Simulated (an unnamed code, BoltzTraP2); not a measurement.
# Strain and the band edges of CdBr2

Aim: how do the band edges of CdBr2 move and split under small strains? The cell was relaxed beforehand at this level; its volume lies 3.6 % under that of the starting entry.

Method: DFT LDA, scalar-relativistic, plane waves, PAW, in the unnamed code.

Report form: the programs' logs are mostly left out.

The database entry behind the starting cell has ideal inner coordinates that were not refined, so it need not match the best structure at ambient conditions.

### Step 1. Set-up

Symmetry: R-3m, No. 166, trigonal system. Conventional cell: a = 3.911 Å, b = 3.911 Å, c = 18.379 Å, α = 90.00°, β = 90.00°, γ = 120.00°. Nearest to Cd lie 6 Br at 2.74 Å. Nearest to Br lie 3 Cd at 2.74 Å. Farther neighbours and most contacts between anions are not listed.

### Step 2. Tight relaxation

The runs that follow take small differences, which need a base closer to rest than an ordinary relaxation gives.

Contents of input.yaml:

```yaml
crystal:
  lattice:
    - [1.9554235833, 1.1289643322, 6.1262869439]
    - [-1.9554235833, 1.1289643322, 6.1262869439]
    - [0.0, -2.2579286644, 6.1262869439]
  atoms:
    - { symbol: Cd, position: [1.0, 0.0, 0.0] }
    - { symbol: Br, position: [0.2493392015, 0.2493392015, 0.2493392015] }
    - { symbol: Br, position: [0.7506607985, 0.7506607985, 0.7506607985] }
kpoints:
  mp_grid: { grid: [9, 9, 9] }
hamiltonian:
  xc: lda
scf:
  occupations: { method: fixed }
output:
  forces: true
  stress: true
  eigenvalues: true
relax:
  adjacent_minimum: "off"
  f_tol: 0.001
  max_steps: 60
  cell: { stress_tol: 0.01 }
```

On the command line:

```bash
dft run input.yaml --threads 2 --pin off --max-ram 5120MiB --backend cpu --events-out ev --progress --plain --runs-dir out
```

Elapsed: 16 s, on 2 threads of Intel Xeon Platinum 8488C (Sapphire Rapids), shared host; peak memory 0.48 GiB; 32 s of CPU time.

The steps of the relaxation:

| step | energy less that of the first step (eV) | largest force component (eV/Å) | pressure (GPa) | volume (Å³) |
| --- | --- | --- | --- | --- |
| 1 | 0.0000 | 0.0015 | 0.01 | 81.15 |
| 2 | 0.0000 | 0.0023 | -0.01 | 81.12 |
| 3 | 0.0000 | 0.0021 | 0.00 | 81.12 |
| 4 | 0.0000 | 0.0003 | 0.00 | 81.08 |
| 5* | 0.0000 | 0.0003 | 0.00 | 81.08 |

Relaxation steps marked * repeat the geometry before them on a plane-wave basis chosen anew for their cell, so energy and pressure can jump there.

The run keeps the 12 symmetry operations that it works with, so distortions that break them were not tested.

```csv
"conventional cell, symmetrised",before,after,change
a (Å),3.911,3.913,+0.0 %
b (Å),3.911,3.913,+0.0 %
c (Å),18.379,18.347,-0.2 %
volume (Å³/atom),27.05,27.03,-0.1 %
```

Final coordinates:

```xyz
3
Lattice="1.9563 1.1295 6.1156 -1.9563 1.1295 6.1156 0.0000 -2.2590 6.1156" Properties=species:S:1:pos:R:3 pbc="T T T"
Cd    1.9563    1.1295    6.1156
Br    0.0000    0.0000    4.5729
Br    0.0000    0.0000   13.7739
```

This step gave:

| Quantity | Value |
| --- | --- |
| free energy | -13508.0694 eV |
| pressure | -2.99e-4 GPa |
| energy per atom | -4502.6898 eV |
| volume per atom | 27.03 Å³ |
| VBM k | 0.1111, 0.2222, -0.1111 |
| CBM k | 0, 0, 0 |
| gap on the ground-state mesh | 2.613 eV |
| direct gap on the ground-state mesh | 2.831 eV |

The cell shrank by 0.1 % in volume.

### Step 3. Effective masses

The curvature is taken from levels at small steps around each extremum, in 13 directions and at two step lengths.

Contents of input.yaml:

```yaml
crystal:
  lattice:
    - [1.9563124622, 1.1294775267, 6.1156194854]
    - [-1.9563124622, 1.1294775267, 6.1156194854]
    - [0.0, -2.2589550534, 6.1156194854]
  atoms:
    - { symbol: Cd, position: [1.0, 0.0, 0.0] }
    - { symbol: Br, position: [0.2492492204, 0.2492492204, 0.2492492204] }
    - { symbol: Br, position: [0.7507507796, 0.7507507796, 0.7507507796] }
kpoints:
  mp_grid: { grid: [9, 9, 9] }
hamiltonian:
  xc: lda
scf:
  occupations: { method: gaussian, width: 0.01 }
  n_extra_bands: 9
output:
  eigenvalues: true
  eigenstates:
    kpoints:
      - [0.0, 0.0, 0.0]
      - [0.002490854, -0.002490854, 0.0]
      - [0.001438095, 0.001438095, -0.002876191]
      - [0.007786649, 0.007786649, 0.007786649]
      - [0.002778187, -0.000744413, -0.002033774]
      - [0.000744413, -0.002778187, 0.002033774]
      - [0.007267292, 0.003744692, 0.005505992]
      - [-0.003744692, -0.007267292, -0.005505992]
      [... 204 more points cut here ...]
checkpoint:
  read: start.run
  write: ck
  compress: false
  write_wavefunctions: false
  write_every: 100000
```

Run time: 7.3 s. Hardware: 2 threads; peak memory 0.52 GiB; 14 s of CPU time.

This step gave:

| Quantity | Value |
| --- | --- |
| gap | 2.604 eV |
| least direct gap at the extrema | 2.832 eV |

Principal masses from central differences at 0.008 and 0.03 1/Å; none where several bands meet, where no mass tensor could be fitted or where the gap at the point is too small for a parabola. Band extrema:

| band | point | k1 | k2 | k3 | valleys in the zone | degeneracy | E - E_VBM (eV) | direct gap there (eV) | m1 (m_e) | m2 (m_e) | m3 (m_e) | DOS mass of one valley (m_e) | conductivity mass (m_e) | non-parabolicity (1/eV) |
| --- | --- | --- | --- | --- | --- | --- | --- | --- | --- | --- | --- | --- | --- | --- |
| conduction | Γ | 0 | 0 | 0 | 1 | 1 | 2.604 | 2.832 | 0.227 | 0.228 | 0.229 | 0.228 | 0.228 | - |
| conduction | F | 0 | 0.5 | 0.5 | 3 | 1 | 3.163 | 3.203 | 0.39 | 0.438 | 0.736 | 0.501 | 0.483 | - |
| valence | Γ-S_0 0.51 | 2.00e-4 | 0.1752 | -0.175 | 6 | 1 | 0 | 4.427 | 0.437 | 1.99 | 9.98 | 2.05 | 1.04 | - |
| valence | (-0.01,0.44,0.44) | -0.0133 | 0.4442 | 0.4442 | 6 | 1 | -0.0393 | 3.266 | 0.36 | 2.27 | 57 | 3.6 | 0.928 | - |

The refined gap is 2.604 eV, 9 meV under the value on the ground-state mesh, which misses an extremum.

### Step 4. Strained cell: uniform, +0.5 %

Uniform scaling of the cell gives the volume potentials and the stiffness against it.

The cell differs from the one that the last finished run ended in (a 6.519 → 6.552 Å, b 6.519 → 6.552 Å, c 6.519 → 6.552 Å).

Contents of input.yaml:

```yaml
crystal:
  lattice:
    - [1.9660940245, 1.1351249143, 6.1461975828]
    - [-1.9660940245, 1.1351249143, 6.1461975828]
    - [0.0, -2.2702498286, 6.1461975828]
  atoms:
    - { symbol: Cd, position: [1.0, 0.0, 0.0] }
    - { symbol: Br, position: [0.2492492204, 0.2492492204, 0.2492492204] }
    - { symbol: Br, position: [0.7507507796, 0.7507507796, 0.7507507796] }
kpoints:
  mp_grid: { grid: [6, 6, 6] }
hamiltonian:
  xc: lda
scf:
  occupations: { method: gaussian, width: 0.01 }
  n_extra_bands: 6
output:
  forces: true
  stress: true
  eigenvalues: true
  eigenstates:
    kpoints:
      - [0.0, 0.0, 0.0]
      - [7.99e-07, 0.5, 0.5]
      - [0.5, 7.99e-07, 0.5]
      - [0.5, 0.5, 7.99e-07]
      - [-0.0001698, -0.175188453, 0.175013849]
      - [-0.0001698, 0.175013849, -0.175188453]
      - [-0.175188453, -0.0001698, 0.175013849]
      - [0.175013849, -0.0001698, -0.175188453]
      - [-0.175188453, 0.175013849, -0.0001698]
      - [0.175013849, -0.175188453, -0.0001698]
  write_potential: true
  volumetric_format: npy
relax:
  adjacent_minimum: "off"
  f_tol: 0.002
  max_steps: 30
```

Wall time 5.1 s (2 threads); peak memory 0.43 GiB.

Step by step:

| step | energy less that of the first step (eV) | largest force component (eV/Å) |
| --- | --- | --- |
| 1 | 0.0000 | 0.0978 |
| 2 | 0.0007 | 0.1187 |
| 3 | -0.0015 | 0.0022 |
| 4 | -0.0015 | 0.0000 |

Relaxation step 2 was tried and not accepted.

The run keeps the 12 symmetry operations that it works with, so distortions that break them were not tested.

The atoms that moved most (Å):

```csv
atom,dx,dy,dz,length
Br3,0.000,0.000,-0.015,0.015
Br2,0.000,0.000,0.015,0.015
```

The relaxed structure:

```
Cd Br
1.0
     1.96609    1.13512    6.14620
    -1.96609    1.13512    6.14620
     0.00000   -2.27025    6.14620
Cd Br
1 2
Direct
  0.00000 0.00000 0.00000
  0.25009 0.25009 0.25009
  0.74991 0.74991 0.74991
```

From the run's Fermi level; bands 1 to 17 are filled. Levels at the listed points:

```csv
k1,k2,k3,band 15 (eV),band 16 (eV),band 17 (eV),band 18 (eV),band 19 (eV),band 20 (eV)
0,0,0,-1.522,-1.516,-1.516,1.3,3.684,6.459
0,0.5,0.5,-2.732,-1.416,-1.333,1.902,4.064,6.117
0.5,0,0.5,-2.732,-1.416,-1.333,1.902,4.064,6.117
0.5,0.5,0,-2.732,-1.416,-1.333,1.902,4.064,6.117
-2.00e-4,-0.1752,0.175,-2.456,-2.221,-1.298,3.106,5.169,5.915
-2.00e-4,0.175,-0.1752,-2.456,-2.221,-1.298,3.106,5.169,5.915
-0.1752,-2.00e-4,0.175,-2.456,-2.221,-1.298,3.106,5.169,5.915
0.175,-2.00e-4,-0.1752,-2.456,-2.221,-1.298,3.106,5.169,5.915
-0.1752,0.175,-2.00e-4,-2.456,-2.221,-1.298,3.106,5.169,5.915
0.175,-0.1752,-2.00e-4,-2.456,-2.221,-1.298,3.106,5.169,5.915
```

The pressure is -0.35 GPa.

From the first step to the last the energy fell by 0.002 eV, and the largest move was 0.015 Å (Br3 and 1 other atom alike).

### Step 5. Strained cell: uniform, -0.5 %

The opposite sign, so that central differences cancel the even orders.

The cell differs from the one that the last finished run ended in (a 6.552 → 6.487 Å, b 6.552 → 6.487 Å, c 6.552 → 6.487 Å).

Changes to input.yaml since step 4:

```diff
@@ -2,5 +2,5 @@
   lattice:
-    - [1.9660940245, 1.1351249143, 6.1461975828]
-    - [-1.9660940245, 1.1351249143, 6.1461975828]
-    - [0.0, -2.2702498286, 6.1461975828]
+    - [1.9465308999, 1.1238301391, 6.0850413879]
+    - [-1.9465308999, 1.1238301391, 6.0850413879]
+    - [0.0, -2.2476602781, 6.0850413879]
   atoms:
```

It took 6.6 s on 2 threads; peak memory 0.43 GiB.

The steps of the relaxation:

| step | energy less that of the first step (eV) | largest force component (eV/Å) |
| --- | --- | --- |
| 1 | 0.0000 | 0.1025 |
| 2 | 0.0013 | 0.1379 |
| 3 | -0.0015 | 0.0024 |
| 4 | -0.0015 | 0.0000 |

Relaxation step 2 was tried and not accepted.

The run keeps the 12 symmetry operations that it works with, so distortions that break them were not tested.

The atoms that moved most (Å):

```csv
atom,dx,dy,dz,length
Br2,0.000,0.000,-0.015,0.015
Br3,0.000,0.000,0.015,0.015
```

The relaxed structure:

```xyz
3
Lattice="1.9465 1.1238 6.0850 -1.9465 1.1238 6.0850 0.0000 -2.2477 6.0850" Properties=species:S:1:pos:R:3 pbc="T T T"
Cd    1.9465    1.1238    6.0850
Br    0.0000    0.0000    4.5351
Br    0.0000    0.0000   13.7200
```

From the run's Fermi level; bands 1 to 17 are filled. Levels at the listed points:

```
      k1        k2        k3  band 15 (eV)  band 16 (eV)  band 17 (eV)  band 18 (eV)  band 19 (eV)  band 20 (eV)
       0         0         0        -1.565        -1.543        -1.543         1.305         3.681         6.497
       0       0.5       0.5         -2.82        -1.432        -1.349          1.82         3.978         6.028
     0.5         0       0.5         -2.82        -1.432        -1.349          1.82         3.978         6.028
     0.5       0.5         0         -2.82        -1.432        -1.349          1.82         3.978         6.028
-2.00e-4   -0.1752     0.175         -2.52        -2.312        -1.304         3.145         5.156         5.964
-2.00e-4     0.175   -0.1752         -2.52        -2.312        -1.304         3.145         5.156         5.964
 -0.1752  -2.00e-4     0.175         -2.52        -2.312        -1.304         3.145         5.156         5.964
   0.175  -2.00e-4   -0.1752         -2.52        -2.312        -1.304         3.145         5.156         5.964
 -0.1752     0.175  -2.00e-4         -2.52        -2.312        -1.304         3.145         5.156         5.964
   0.175   -0.1752  -2.00e-4         -2.52        -2.312        -1.304         3.145         5.156         5.964
```

The pressure is 0.40 GPa.

First to last step the energy falls by 0.002 eV; the largest move, 0.015 Å, is that of Br2 and 1 other atom alike.

### Step 6. Strained cell: along x, +0.5 %

A stretch along x gives the potentials and stresses for that axis.

Changes to input.yaml since step 5:

```diff
@@ -2,5 +2,5 @@
   lattice:
-    - [1.9465308999, 1.1238301391, 6.0850413879]
-    - [-1.9465308999, 1.1238301391, 6.0850413879]
-    - [0.0, -2.2476602781, 6.0850413879]
+    - [1.9660940245, 1.1294775267, 6.1156194854]
+    - [-1.9660940245, 1.1294775267, 6.1156194854]
+    - [0.0, -2.2589550534, 6.1156194854]
   atoms:
```

Elapsed: 10 s, on 2 threads; peak memory 0.46 GiB; 19 s of CPU time.

Hardly anything moved in the relaxation; the energy changed by under 0.2 meV an atom.

From the run's Fermi level; bands 1 to 17 are filled. Levels at the listed points:

```
      k1        k2        k3  band 15 (eV)  band 16 (eV)  band 17 (eV)  band 18 (eV)  band 19 (eV)  band 20 (eV)
       0         0         0        -1.539        -1.527        -1.523         1.296         3.675         6.432
       0       0.5       0.5        -2.757        -1.415        -1.333         1.878         4.046         6.092
     0.5         0       0.5        -2.757        -1.415        -1.333         1.878         4.046         6.092
     0.5       0.5         0        -2.743        -1.434        -1.338         1.864         4.021         6.083
-2.00e-4   -0.1752     0.175        -2.475        -2.255        -1.299         3.109         5.159          5.91
-2.00e-4     0.175   -0.1752        -2.475        -2.255        -1.299         3.109         5.159          5.91
 -0.1752  -2.00e-4     0.175        -2.475        -2.255        -1.299         3.109         5.159          5.91
   0.175  -2.00e-4   -0.1752        -2.475        -2.255        -1.299         3.109         5.159          5.91
 -0.1752     0.175  -2.00e-4        -2.486        -2.251        -1.295         3.123         5.175         5.938
   0.175   -0.1752  -2.00e-4        -2.486        -2.251        -1.295         3.123         5.175         5.938
```

### Step 7. Strained cell: along x, -0.5 %

The same strain reversed: the difference of the two runs gives the linear term.

Changes to input.yaml since step 6:

```diff
@@ -2,4 +2,4 @@
   lattice:
-    - [1.9660940245, 1.1294775267, 6.1156194854]
-    - [-1.9660940245, 1.1294775267, 6.1156194854]
+    - [1.9465308999, 1.1294775267, 6.1156194854]
+    - [-1.9465308999, 1.1294775267, 6.1156194854]
     - [0.0, -2.2589550534, 6.1156194854]
```

The job ended after 10 s (2 threads; peak memory 0.47 GiB).

Hardly anything moved in the relaxation; the energy changed by under 0.2 meV an atom.

From the run's Fermi level; bands 1 to 17 are filled. Levels at the listed points:

| k1 | k2 | k3 | band 15 (eV) | band 16 (eV) | band 17 (eV) | band 18 (eV) | band 19 (eV) | band 20 (eV) |
| --- | --- | --- | --- | --- | --- | --- | --- | --- |
| 0 | 0 | 0 | -1.561 | -1.537 | -1.521 | 1.307 | 3.689 | 6.471 |
| 0 | 0.5 | 0.5 | -2.796 | -1.435 | -1.35 | 1.843 | 3.994 | 6.052 |
| 0.5 | 0 | 0.5 | -2.796 | -1.435 | -1.35 | 1.843 | 3.994 | 6.052 |
| 0.5 | 0.5 | 0 | -2.811 | -1.415 | -1.346 | 1.857 | 4.022 | 6.061 |
| -2.00e-4 | -0.1752 | 0.175 | -2.503 | -2.278 | -1.306 | 3.141 | 5.166 | 5.969 |
| -2.00e-4 | 0.175 | -0.1752 | -2.503 | -2.278 | -1.306 | 3.141 | 5.166 | 5.969 |
| -0.1752 | -2.00e-4 | 0.175 | -2.503 | -2.278 | -1.306 | 3.141 | 5.166 | 5.969 |
| 0.175 | -2.00e-4 | -0.1752 | -2.503 | -2.278 | -1.306 | 3.141 | 5.166 | 5.969 |
| -0.1752 | 0.175 | -2.00e-4 | -2.493 | -2.282 | -1.31 | 3.125 | 5.148 | 5.941 |
| 0.175 | -0.1752 | -2.00e-4 | -2.493 | -2.282 | -1.31 | 3.125 | 5.148 | 5.941 |

### Step 8. Strained cell: along z, +0.5 %

A stretch along z gives the potentials and stresses for that axis.

The cell differs from the one that the last finished run ended in (a 6.517 → 6.548 Å, b 6.517 → 6.548 Å, c 6.519 → 6.548 Å).

Changes to input.yaml since step 7:

```diff
@@ -2,5 +2,5 @@
   lattice:
-    - [1.9465308999, 1.1294775267, 6.1156194854]
-    - [-1.9465308999, 1.1294775267, 6.1156194854]
-    - [0.0, -2.2589550534, 6.1156194854]
+    - [1.9563124622, 1.1294775267, 6.1461975828]
+    - [-1.9563124622, 1.1294775267, 6.1461975828]
+    - [0.0, -2.2589550534, 6.1461975828]
   atoms:
```

The job ended after 5.2 s (2 threads; peak memory 0.42 GiB; 9.6 s of CPU time).

[end of part 1 of 2]

[Launcher and loader lines and one remark on files are left out of these logs.]

[Logs are printed without paths, hosts, clocks, repeated set-up lines and the standing remarks that a program may print on its own settings, such as how far it seeks lower states.]

[Hosts, paths, dates, database ids (printed as entryN), source tags and the programs' standing remarks are cut or masked in the printed files.]
